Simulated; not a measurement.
# Lattice dynamics of BaAs2Pd2 (P4/mmm)

Wanted: phonon frequencies of BaAs2Pd2 (P4/mmm) and what follows from them.

Calculated with an electronic-structure code; DFT PBEsol, scalar-relativistic, plane waves, PAW.

## 1. Set-up

The structure is tetragonal, space group P4/mmm (No. 123). The conventional cell has a = 4.376 Å, b = 4.376 Å, c = 5.785 Å, α = 90.00°, β = 90.00°, γ = 90.00°. Nearest to Ba lie 8 As at 3.48 Å and 8 Pd at 3.63 Å. Nearest to As lie 4 Pd at 2.55 Å and 2 As at 2.60 to 3.19 Å and 4 Ba at 3.48 Å. Nearest to Pd lie 4 As at 2.55 Å and 4 Pd at 3.09 Å and 4 Ba at 3.63 Å. Farther neighbours are not listed.

## 2. Relaxation

The cell and atoms are relaxed, since residual forces and stress would shift the frequencies.

input.yaml reads:

```yaml
crystal:
  lattice:
    - [4.37614244, 0.0, 0.0]
    - [0.0, 4.37614244, 0.0]
    - [0.0, 0.0, 5.78547594]
  atoms:
    - { symbol: Ba, position: [0.0, 0.0, 0.0] }
    - { symbol: As, position: [0.5, 0.5, 0.72470684] }
    - { symbol: As, position: [0.5, 0.5, 0.27529316] }
    - { symbol: Pd, position: [0.5, 0.0, 0.5] }
    - { symbol: Pd, position: [0.0, 0.5, 0.5] }
kpoints:
  mp_grid: { grid: [8, 8, 6] }
hamiltonian:
  xc: pbesol
scf:
  occupations: { method: gaussian, width: 0.1 }
output:
  forces: true
  stress: true
  eigenvalues: true
relax:
  adjacent_minimum: "off"
  f_tol: 0.005
  max_steps: 80
  cell: { stress_tol: 0.05 }
```

Started as:

```sh
$ dft run input.yaml --threads 16 --pin off --max-ram 61440MiB --backend cuda --events-out ev --progress --plain --runs-dir out
```

Numbers of over 12 decimals in the logs are rounded to 6 here.

The program printed:

```text
Engine: dft, aarch64-unknown-linux-gnu
Pseudopotentials: kind: paw
Pseudopotential: Ba, paw, valence charge 10, recommended cutoff 420 eV (normal), Ba.paw
Pseudopotential: As, paw, valence charge 15, recommended cutoff 420 eV (normal), As.paw
Pseudopotential: Pd, paw, valence charge 18, recommended cutoff 420 eV (normal), Pd.paw
Functional definition: PBEsol
  exchange = pbesol_x
  correlation = pbesol_c
device memory: the entry about to start is reckoned to put 3.8 GiB on a device that reports 182.5 GiB free
GPU FFT provider: cuFFT
GPU libraries: cuBLAS 13.8.1, cuFFT 12.4.0, cuSOLVER 12.3.2
GPU matrix products: emulated (plane waves: as basis.precision tells), large ones in fixed point in workspaces of 1.00 GiB
Crystal: 5 atoms, lattice volume = 110.795 Å³
Basis set: ecut = 420 eV, 2147 PW (Γ), exchange–correlation on 60×60×80 points (8 copies of the dense FFT grid, shifted against one another)
Bands: 46, of which v1, the nominal top of the filled ones, is band 38 counted from 1 (37 counted from 0)
Symmetry: 16 space group operations
Space group: P4/mmm (ITA 123), of the structure as read, at distance tolerance 4.8e-5 Å
k-points: 60 of 384
Non-local potential: Ba, projectors of the file, l = 0: 3, l = 1: 2, l = 2: 2, l = 3: 2
Non-local potential: As, projectors of the file, l = 0: 2, l = 1: 2, l = 2: 3, l = 3: 1
Non-local potential: Pd, projectors of the file, l = 0: 2, l = 1: 2, l = 2: 2, l = 3: 1
PAW form: soft (Blöchl's): semilocal exchange-correlation on the pseudo side does not see the compensation charge
PAW frozen core: Ba, regenerated for the run's functional, and the local potential with it (the file was generated under x = pbe(κ = 0.804, μ = 0.219515), c = pbe(β = 0.066725))
PAW frozen core: As, regenerated for the run's functional, and the local potential with it (the file was generated under x = pbe(κ = 0.804, μ = 0.219515), c = pbe(β = 0.066725))
PAW frozen core: Pd, regenerated for the run's functional, and the local potential with it (the file was generated under x = pbe(κ = 0.804, μ = 0.219515), c = pbe(β = 0.066725))
PAW one-centre angular grid: Ba, 194 points (default); XC on 64 Gauss nodes
PAW one-centre angular grid: As, 590 points (default); XC on 64 Gauss nodes
PAW one-centre angular grid: Pd, 590 points (default); XC on 64 Gauss nodes
Initial density: superposition of atomic densities (neutral atoms: chi_scale 0, normalization atom), corrected by the library's trained network
Initial wavefunctions: pseudopotential atomic-orbital guess
GPU buffer pool allocated for 36000 grid points (all kernels)
GPU transforms: local potential and band sums: pruned to the plane-wave sphere, on 30×30×40
Functional: x = pbesol(κ = 0.804, μ = 0.123457), c = pbesol(β = 0.046)
SCF iter   1: F=—  HF=-29305.822032 eV  |F-HF|=—  |Δ(HF+E_count)|=         —  Δρ=6.64e-3  dr2=3.92e-2  ethr=1.77e-3  ⟨swp⟩=8.9  Hψ=11994  notcnv=0
preconditioner: auto → Kerker (q_TF=auto, 2.562 Å⁻¹)  [metal: Δε(μ)=0.078 eV  Ē_g=8.758 eV  σ=0.100 eV  W_gap=0.37  n_scr=28 (ndim 8)  ℏωp=21.7 eV  f_vac=0.004  D(μ)=1.65/eV (n_scr^D=6)]
SCF iter   2: F=—  HF=-29305.813641 eV  |F-HF|=—  |Δ(HF+E_count)|=   8.39e-3  Δρ=3.31e-3  dr2=1.40e-2  ethr=5.16e-5  ⟨swp⟩=2.8  Hψ=5366  notcnv=0
SCF iter   3: F=—  HF=-29305.810031 eV  |F-HF|=—  |Δ(HF+E_count)|=   3.61e-3  Δρ=7.35e-4  dr2=2.61e-3  ethr=1.85e-5  ⟨swp⟩=2.0  Hψ=3496  notcnv=0
SCF iter   4: F=—  HF=-29305.809700 eV  |F-HF|=—  |Δ(HF+E_count)|=   3.31e-4  Δρ=3.34e-4  dr2=4.99e-4  ethr=3.43e-6  ⟨swp⟩=2.1  Hψ=4617  notcnv=0
SCF iter   5: F=—  HF=-29305.809403 eV  |F-HF|=—  |Δ(HF+E_count)|=   2.97e-4  Δρ=1.50e-4  dr2=6.68e-5  ethr=6.56e-7  ⟨swp⟩=2.0  Hψ=4615  notcnv=0
SCF iter   6: F=—  HF=-29305.809371 eV  |F-HF|=—  |Δ(HF+E_count)|=   3.12e-5  Δρ=6.39e-5  dr2=1.02e-5  ethr=8.79e-8  ⟨swp⟩=2.0  Hψ=4601  notcnv=0  defer=32
SCF iter   7: F=—  HF=-29305.809370 eV  |F-HF|=—  |Δ(HF+E_count)|=   1.89e-6  Δρ=1.94e-5  dr2=5.81e-7  ethr=1.34e-8  ⟨swp⟩=2.0  Hψ=4132  notcnv=0  defer=32
SCF iter   8: F=—  HF=-29305.809370 eV  |F-HF|=—  |Δ(HF+E_count)|=   8.06e-8  Δρ=7.12e-6  dr2=1.05e-7  ethr=1.32e-10  ⟨swp⟩=10.6  Hψ=16031  notcnv=0
SCF iter   9: F=-29305.809370 eV  HF=-29305.809370 eV  |F-HF|=5.82e-10  |Δ(HF+E_count)|=   5.06e-9  Δρ=2.08e-6  dr2=6.76e-9  ethr=1.32e-10  ⟨swp⟩=4.1  Hψ=9813  notcnv=0
SCF 1 converged in 9 iterations: F = -29305.809370 eV  dr2 = 6.76e-9
  greatest PAW one-centre occupation: 0.999 electrons in one spin orbital (limit 2), on the As atom at site 2 (counted from 0), in its partial waves of l = 2
relax step   1: F+E_penalty+E_count = -29305.80936960 eV  Δ(F+E_penalty+E_count) = +0.000e0 eV  max|allowed force component| = 3.073e-1 eV/Å  Δτ_max = 0.0000 Å  P = -1.768 GPa  Ω = 110.795 Å³  (9 SCF iters, dr2 threshold 1.00e-7 eV, accepted)
device memory: the entry about to start is reckoned to put 3.6 GiB (of the 3.8 GiB reckoned in all, the device holds 0.1 GiB already) on a device that reports 182.4 GiB free
GPU FFT provider: cuFFT
GPU libraries: cuBLAS 13.8.1, cuFFT 12.4.0, cuSOLVER 12.3.2
GPU matrix products: emulated (plane waves: as basis.precision tells), large ones in fixed point in workspaces of 1.00 GiB
Crystal: 5 atoms, lattice volume = 105.397 Å³
Basis set: ecut = 420 eV, 2035 PW (Γ), exchange–correlation on 60×60×80 points (8 copies of the dense FFT grid, shifted against one another)
Initial density: handed on by an earlier stage of this run
Initial wavefunctions: those handed on with the density
GPU buffer pool allocated for 36000 grid points (all kernels)
GPU transforms: local potential and band sums: pruned to the plane-wave sphere, on 30×30×40
iter 1 solved again at ethr=5.00e-4 eV; its pass at ethr=3.10e-3 eV (dr2=3.80e-1 eV) is discarded
SCF iter   1: F=—  HF=-29305.924784 eV  |F-HF|=—  |Δ(HF+E_count)|=         —  Δρ=1.21e-2  dr2=3.81e-1  ethr=5.00e-4  ⟨swp⟩=1.0  Hψ=15677  notcnv=0
preconditioner: auto → Kerker (q_TF=auto, 2.584 Å⁻¹)  [metal: Δε(μ)=0.015 eV  Ē_g=8.802 eV  σ=0.100 eV  W_gap=0.08  n_scr=28 (ndim 8)  ℏωp=22.3 eV  f_vac=0.000  D(μ)=2.69/eV (n_scr^D=18)]
SCF iter   2: F=—  HF=-29305.885943 eV  |F-HF|=—  |Δ(HF+E_count)|=   3.88e-2  Δρ=5.93e-3  dr2=1.25e-1  ethr=5.00e-4  ⟨swp⟩=2.0  Hψ=3084  notcnv=0
SCF iter   3: F=—  HF=-29305.864798 eV  |F-HF|=—  |Δ(HF+E_count)|=   2.11e-2  Δρ=1.69e-3  dr2=1.61e-2  ethr=1.64e-4  ⟨swp⟩=2.1  Hψ=4280  notcnv=0
SCF iter   4: F=—  HF=-29305.860830 eV  |F-HF|=—  |Δ(HF+E_count)|=   3.97e-3  Δρ=5.57e-4  dr2=7.75e-4  ethr=2.11e-5  ⟨swp⟩=2.0  Hψ=4525  notcnv=0  defer=3
[...]
GPU transforms: local potential and band sums: pruned to the plane-wave sphere, on 30×30×40
iter 1 solved again at ethr=7.27e-6 eV; its pass at ethr=3.10e-3 eV (dr2=5.52e-3 eV) is discarded
SCF iter   1: F=—  HF=-29305.871024 eV  |F-HF|=—  |Δ(HF+E_count)|=         —  Δρ=2.08e-3  dr2=5.67e-3  ethr=7.27e-6  ⟨swp⟩=2.1  Hψ=13311  notcnv=0
preconditioner: auto → Kerker (q_TF=auto, 2.586 Å⁻¹)  [metal: Δε(μ)=0.045 eV  Ē_g=8.900 eV  σ=0.100 eV  W_gap=0.24  n_scr=28 (ndim 8)  ℏωp=22.4 eV  f_vac=0.000  D(μ)=1.22/eV (n_scr^D=2)]
SCF iter   2: F=—  HF=-29305.870510 eV  |F-HF|=—  |Δ(HF+E_count)|=   5.13e-4  Δρ=1.18e-3  dr2=2.41e-3  ethr=7.27e-6  ⟨swp⟩=1.3  Hψ=2796  notcnv=0
SCF iter   3: F=—  HF=-29305.870124 eV  |F-HF|=—  |Δ(HF+E_count)|=   3.86e-4  Δρ=2.49e-4  dr2=3.08e-4  ethr=3.17e-6  ⟨swp⟩=2.2  Hψ=4646  notcnv=0
SCF iter   4: F=—  HF=-29305.869865 eV  |F-HF|=—  |Δ(HF+E_count)|=   2.59e-4  Δρ=1.49e-4  dr2=5.60e-5  ethr=4.06e-7  ⟨swp⟩=2.0  Hψ=4663  notcnv=0
SCF iter   5: F=—  HF=-29305.869849 eV  |F-HF|=—  |Δ(HF+E_count)|=   1.55e-5  Δρ=5.73e-5  dr2=5.50e-6  ethr=7.36e-8  ⟨swp⟩=2.0  Hψ=4702  notcnv=0
SCF iter   6: F=—  HF=-29305.869848 eV  |F-HF|=—  |Δ(HF+E_count)|=   1.41e-6  Δρ=2.21e-5  dr2=9.05e-7  ethr=7.24e-9  ⟨swp⟩=2.0  Hψ=4787  notcnv=0
SCF iter   7: F=-29305.869848 eV  HF=-29305.869848 eV  |F-HF|=2.34e-8  |Δ(HF+E_count)|=   1.92e-7  Δρ=4.69e-6  dr2=5.14e-8  ethr=6.58e-10  ⟨swp⟩=7.0  Hψ=15788  notcnv=0
SCF 3 converged in 7 iterations: F = -29305.869848 eV  dr2 = 5.14e-8
relax step   3: F+E_penalty+E_count = -29305.86984775 eV  Δ(F+E_penalty+E_count) = -8.979e-3 eV  max|allowed force component| = 7.564e-2 eV/Å  Δτ_max = 0.0291 Å  P = +0.441 GPa  Ω = 104.786 Å³  energy of the carried Pulay correction = +9.424e-4 eV  (7 SCF iters, dr2 threshold 5.00e-7 eV, accepted)
[...]
relax step   4: F+E_penalty+E_count = -29305.87151512 eV  Δ(F+E_penalty+E_count) = -1.667e-3 eV  max|allowed force component| = 7.193e-3 eV/Å  Δτ_max = 0.0108 Å  P = +0.046 GPa  Ω = 104.903 Å³  energy of the carried Pulay correction = +9.235e-4 eV  (6 SCF iters, dr2 threshold 5.00e-7 eV, accepted)
[...]
relax step   5: F+E_penalty+E_count = -29305.87151263 eV  Δ(F+E_penalty+E_count) = +2.495e-6 eV  max|allowed force component| = 2.919e-4 eV/Å  Δτ_max = 0.0018 Å  P = -0.026 GPa  Ω = 105.032 Å³  energy of the carried Pulay correction = +9.028e-4 eV  (7 SCF iters, dr2 threshold 7.67e-9 eV, accepted)
device memory: the entry about to start is reckoned to put 3.7 GiB on a device that reports 182.5 GiB free
GPU FFT provider: cuFFT
GPU libraries: cuBLAS 13.8.1, cuFFT 12.4.0, cuSOLVER 12.3.2
GPU matrix products: emulated (plane waves: as basis.precision tells), large ones in fixed point in workspaces of 1.00 GiB
Initial wavefunctions: pseudopotential atomic-orbital guess (no wavefunctions were taken with the density)
GPU buffer pool allocated for 36000 grid points (all kernels)
GPU transforms: local potential and band sums: pruned to the plane-wave sphere, on 30×30×40
iter 1 solved again at ethr=1.22e-6 eV; its pass at ethr=3.10e-3 eV (dr2=9.28e-4 eV) is discarded
SCF iter   1: F=—  HF=-29305.870262 eV  |F-HF|=—  |Δ(HF+E_count)|=         —  Δρ=7.64e-5  dr2=1.08e-6  ethr=1.22e-6  ⟨swp⟩=3.0  Hψ=17811  notcnv=0
eigensolver tolerance schedule: the retry pair's looser diagonalisation over-reported the residual by 860.35 of it (diagonalisation noise at 0.51 of the residual, at the tolerance the schedule requests for it); recorded, not acted on — ethr = c·dr2/N_el stays at c = 1.0e-1
preconditioner: auto → Kerker (q_TF=auto, 2.585 Å⁻¹)  [metal: Δε(μ)=0.030 eV  Ē_g=8.895 eV  σ=0.100 eV  W_gap=0.17  n_scr=28 (ndim 8)  ℏωp=22.3 eV  f_vac=0.000  D(μ)=1.06/eV (n_scr^D=2)]
SCF iter   2: F=—  HF=-29305.870508 eV  |F-HF|=—  |Δ(HF+E_count)|=   2.45e-4  Δρ=3.99e-5  dr2=3.74e-7  ethr=1.42e-9  ⟨swp⟩=3.0  Hψ=5485  notcnv=0
SCF iter   3: F=—  HF=-29305.870508 eV  |F-HF|=—  |Δ(HF+E_count)|=   1.02e-7  Δρ=1.17e-5  dr2=5.09e-8  ethr=4.92e-10  ⟨swp⟩=2.9  Hψ=4960  notcnv=0
SCF iter   4: F=—  HF=-29305.870508 eV  |F-HF|=—  |Δ(HF+E_count)|=  3.67e-10  Δρ=2.02e-6  dr2=3.65e-9  ethr=6.70e-11  ⟨swp⟩=2.0  Hψ=4735  notcnv=0
SCF iter   5: F=—  HF=-29305.870508 eV  |F-HF|=—  |Δ(HF+E_count)|=   1.16e-9  Δρ=7.38e-7  dr2=7.47e-10  ethr=4.80e-12  ⟨swp⟩=2.0  Hψ=4208  notcnv=0
SCF iter   6: F=-29305.870508 eV  HF=-29305.870508 eV  |F-HF|=2.91e-11  |Δ(HF+E_count)|=  1.75e-10  Δρ=1.46e-7  dr2=4.84e-11  ethr=1.00e-12  ⟨swp⟩=4.5  Hψ=13386  notcnv=0
SCF 6 converged in 6 iterations: F = -29305.870508 eV  dr2 = 4.84e-11
relax step   6: F+E_penalty+E_count = -29305.87050766 eV  Δ(F+E_penalty+E_count) = +1.005e-3 eV  max|allowed force component| = 1.355e-4 eV/Å  Δτ_max = 0.0000 Å  P = -0.021 GPa  Ω = 105.032 Å³  stress off target by 2.44e-2 GPa  SCF on the basis re-selected at this cell (its energy is not comparable with the rows above)  (6 SCF iters)
basis re-selected at this cell: Δ(F+E_penalty+E_count) = +1.005e-3 eV, ΔP = +0.005 GPa vs the last step (what re-selecting the basis moved, of the pressure what is left beyond the Pulay correction that the steps carried, after the strain that the cell walked since its last selection, with what the two solves' SCF thresholds leave and, on support functions, any second-order correction that the steps lacked; it is no m [...]
SCF converged after 6 iterations
Free energy (F): -29305.870508 eV
Harris-Foulkes:  -29305.870508 eV  (|F-HF|=2.91e-11)
Internal energy: -29305.865208 eV  (E = F + TS)
E sigma→0 (E₀):  -29305.867858 eV
Entropy (-TS):   -0.005299 eV (-1.060 meV/atom)
Fermi energy:    13.513334 eV
--- Per-component energies (eV) ---
  E_band       = -877.727302
  E_kinetic    = 1408.456298
  E_local      = -9560.630863  (includes V_loc(G=0)·N_el)
  E_nonlocal   = -837.205862
  E_hartree    = 4535.208412
  E_xc         = -662.246213
  E_vxc        = -720.016349  (∫ρ·V_xc dr)
  E_paw        = -16099.125854  (= ΣΔE_a)
  E_vpaw       = -238.748140  (= ΣTr[D̂ρ^β])
  E_aug_tail   = 0.000416  (compensation charges beyond the density's cutoff)
  E_ewald      = -8093.010879
  E_core_change = 2.689339  (= ΣΔE_core)
  E_smearing   = -0.005299  (= −TS)
  E_closure    = -0.000000  (closes the sum)
  Σ components = -29305.870508   (vs F -29305.870508, Δ=0.00e0)
--- Forces (eV/Å), atoms counted from 1 ---
  atom   1  Ba     0.00000000    -0.00000000     0.00000000
  atom   2  As     0.00000000     0.00000000    -0.00013548
  atom   3  As     0.00000000     0.00000000     0.00013548
  atom   4  Pd     0.00000000     0.00000000     0.00000000
  atom   5  Pd     0.00000000     0.00000000     0.00000000
  max |Σ_I F_I| component: 2.63e-27 eV/Å
--- Stress (GPa, compression-positive) ---
       -0.018898       0.000000       0.000000
        0.000000      -0.018898       0.000000
        0.000000       0.000000      -0.024396
  P = ⅓ Tr σ = -0.0207 GPa (-0.207 kbar)
--- Band table (eV; the first three rows and the last of 60) ---
  k-point 0: bands = [... 34 lower, 11.3387, 11.7092, 12.6271, 14.7514, 16.0401, 16.0401, 16.2512, 17.8297, ... 4 higher]
  k-point 1: bands = [... 34 lower, 11.4389, 11.7118, 12.6271, 14.5618, 15.7513, 15.7513, 15.9948, 17.0803, ... 4 higher]
  k-point 2: bands = [... 34 lower, 11.7198, 11.7992, 12.6271, 14.1686, 14.6970, 15.3616, 15.3616, 16.5514, ... 4 higher]
  k-point 59: bands = [... 34 lower, 11.5555, 11.7459, 12.3951, 13.2767, 13.2767, 14.6654, 15.5033, 18.7967, ... 4 higher]
--- Relaxed structure (5 steps of the walk, 5 accepted, 1 SCFs on fresh bases) ---
  F+E_penalty+E_count = -29305.87050766 eV   max|allowed force component| = 1.355e-4 eV/Å   (the final SCF, on the basis selected at the relaxed cell)
  cell:  # Å, volume = 105.0321 Å³
    - [4.329464, 0, 0.0]
    - [0, 4.329464, 0.0]
    - [0.0, 0.0, 5.603431]
  atoms:
    - { symbol: Ba, position: [0, 0, 0.0] }
    - { symbol: As, position: [0.5, 0.5, 0.741563] }
    - { symbol: As, position: [0.5, 0.5, 0.258437] }
    - { symbol: Pd, position: [0.5, 0, 0.5] }
    - { symbol: Pd, position: [0, 0.5, 0.5] }
```

Elapsed: 4.9 s, on 1 × NVIDIA GB200 with 16 threads of Arm Neoverse V2, shared host; peak memory 1.1 GiB.

Step by step:

| step | energy less that of the first step (eV) | largest force component (eV/Å) | pressure (GPa) | volume (Å³) |
| --- | --- | --- | --- | --- |
| 1 | 0.0000 | 0.3073 | -1.77 | 110.80 |
| 2 | -0.0515 | 0.2860 | 0.75 | 105.40 |
| 3 | -0.0605 | 0.0756 | 0.44 | 104.79 |
| 4 | -0.0621 | 0.0072 | 0.05 | 104.90 |
| 5 | -0.0621 | 0.0003 | -0.03 | 105.03 |
| 6* | -0.0611 | 0.0001 | -0.02 | 105.03 |

Relaxation steps marked * repeat the geometry before them on a plane-wave basis chosen anew for their cell, so energy and pressure can jump there.

The run keeps the 16 symmetry operations that it works with, so distortions that break them were not tested.

| conventional cell, symmetrised | before | after | change |
| --- | --- | --- | --- |
| a (Å) | 4.376 | 4.329 | -1.1 % |
| b (Å) | 4.376 | 4.329 | -1.1 % |
| c (Å) | 5.785 | 5.603 | -3.1 % |
| volume (Å³/atom) | 22.16 | 21.01 | -5.2 % |

The atoms that moved most (Å, as changes of fractional coordinates times the final cell):

| atom | dx | dy | dz | length |
| --- | --- | --- | --- | --- |
| As2 | 0.000 | 0.000 | 0.094 | 0.094 |
| As3 | 0.000 | 0.000 | -0.094 | 0.094 |

Final coordinates:

```xyz
5
Lattice="4.3295 0.0000 0.0000 0.0000 4.3295 0.0000 0.0000 0.0000 5.6034" Properties=species:S:1:pos:R:3 pbc="T T T"
Ba    0.0000    0.0000    0.0000
As    2.1647    2.1647    4.1553
As    2.1647    2.1647    1.4481
Pd    2.1647    0.0000    2.8017
Pd    0.0000    2.1647    2.8017
```

Numbers from this step:

```
pressure          : -0.02073 GPa
volume per atom   : 21.01 Å³
gap on the k-mesh : 0 eV
```

In this step the volume went from 22.16 to 21.01 Å³/atom.

## 3. Relaxing to small forces for the phonons

Phonons need a cell at rest on their own settings, so the relaxation is repeated with tight tolerances on forces and stress on the k mesh and occupations of the first response run.

input.yaml reads:

```yaml
crystal:
  lattice:
    - [4.3294636171, 0.0, 0.0]
    - [0.0, 4.3294636171, 0.0]
    - [0.0, 0.0, 5.6034307297]
  atoms:
    - { symbol: Ba, position: [0.0, 0.0, 0.0] }
    - { symbol: As, position: [0.5, 0.5, 0.7415632218] }
    - { symbol: As, position: [0.5, 0.5, 0.2584367782] }
    - { symbol: Pd, position: [0.5, 0.0, 0.5] }
    - { symbol: Pd, position: [0.0, 0.5, 0.5] }
kpoints:
  mp_grid: { grid: [8, 8, 6] }
hamiltonian:
  xc: pbesol
scf:
  occupations: { method: methfessel_paxton, width: 0.15 }
output:
  forces: true
  stress: true
  eigenvalues: true
relax:
  adjacent_minimum: "off"
  f_tol: 0.001
  max_steps: 60
  cell: { stress_tol: 0.01 }
```

The program printed:

```text
[...]
GPU FFT provider: cuFFT
GPU libraries: cuBLAS 13.8.1, cuFFT 12.4.0, cuSOLVER 12.3.2
[...]
Crystal: 5 atoms, lattice volume = 105.032 Å³
Basis set: ecut = 420 eV, 2035 PW (Γ), exchange–correlation on 60×60×80 points (8 copies of the dense FFT grid, shifted against one another)
[...]
--- Relaxed structure (3 steps of the walk, 3 accepted, 1 SCFs on fresh bases) ---
[...]
cell:  # Å, volume = 104.9464 Å³
    - [4.331678, 0, 0.0]
    - [0, 4.331678, 0.0]
    - [0.0, 0.0, 5.593136]
  atoms:
    - { symbol: Ba, position: [0, 0, 0] }
    - { symbol: As, position: [0.5, 0.5, 0.741880] }
    - { symbol: As, position: [0.5, 0.5, 0.258120] }
    - { symbol: Pd, position: [0.5, 0, 0.5] }
    - { symbol: Pd, position: [0, 0.5, 0.5] }
[key lines of the parts left out:]
SCF converged after 8 iterations
Free energy (F): -29305.865801 eV
Fermi energy:    13.528600 eV
P = ⅓ Tr σ = -0.0037 GPa (-0.037 kbar)
```

Elapsed: 3.7 s, on 1 × NVIDIA GB200 with 16 threads; peak memory 1.1 GiB; 8.2 s of CPU time.

Relaxation path:

| step | energy less that of the first step (eV) | largest force component (eV/Å) | pressure (GPa) | volume (Å³) |
| --- | --- | --- | --- | --- |
| 1 | 0.0000 | 0.0003 | -0.04 | 105.03 |
| 2 | -0.0001 | 0.0068 | 0.02 | 104.94 |
| 3 | -0.0001 | 0.0002 | 0.00 | 104.95 |
| 4* | -0.0001 | 0.0002 | 0.00 | 104.95 |

Relaxation steps marked * repeat the geometry before them on a plane-wave basis chosen anew for their cell, so energy and pressure can jump there.

Forces are held to the 16 operations that the run works with; a distortion that breaks them can't arise in this run.

| conventional cell, symmetrised | before | after | change |
| --- | --- | --- | --- |
| a (Å) | 4.329 | 4.332 | +0.1 % |
| b (Å) | 4.329 | 4.332 | +0.1 % |
| c (Å) | 5.603 | 5.593 | -0.2 % |
| volume (Å³/atom) | 21.01 | 20.99 | -0.1 % |

Final coordinates:

```cif
data_structure
_symmetry_space_group_name_H-M 'P 1'
_symmetry_Int_Tables_number 1
_cell_length_a 4.3317
_cell_length_b 4.3317
_cell_length_c 5.5931
_cell_angle_alpha 90.000
_cell_angle_beta 90.000
_cell_angle_gamma 90.000
_cell_volume 104.95
loop_
_atom_site_label
_atom_site_type_symbol
_atom_site_fract_x
_atom_site_fract_y
_atom_site_fract_z
_atom_site_occupancy
Ba1 Ba 0.00000 0.00000 0.00000 1
As2 As 0.50000 0.50000 0.74188 1
As3 As 0.50000 0.50000 0.25812 1
Pd4 Pd 0.50000 0.00000 0.50000 1
Pd5 Pd 0.00000 0.50000 0.50000 1
```

This step gave:

```yaml
pressure: -0.003651 GPa
volume_per_atom: 20.99 Å³
```

The largest force component left is 0.22 meV/Å and the pressure is -0.004 GPa, within the tolerances set. The cell now holds 20.99 Å³/atom.

(Continued in part 2 of 2.)

[Logs are printed without paths, hosts, clocks, repeated set-up lines and the standing remarks that a program may print on its own settings, such as how far it seeks lower states.]

[Hosts, paths, dates, database ids (printed as entryN), source tags and the programs' standing remarks are cut or masked in the printed files.]
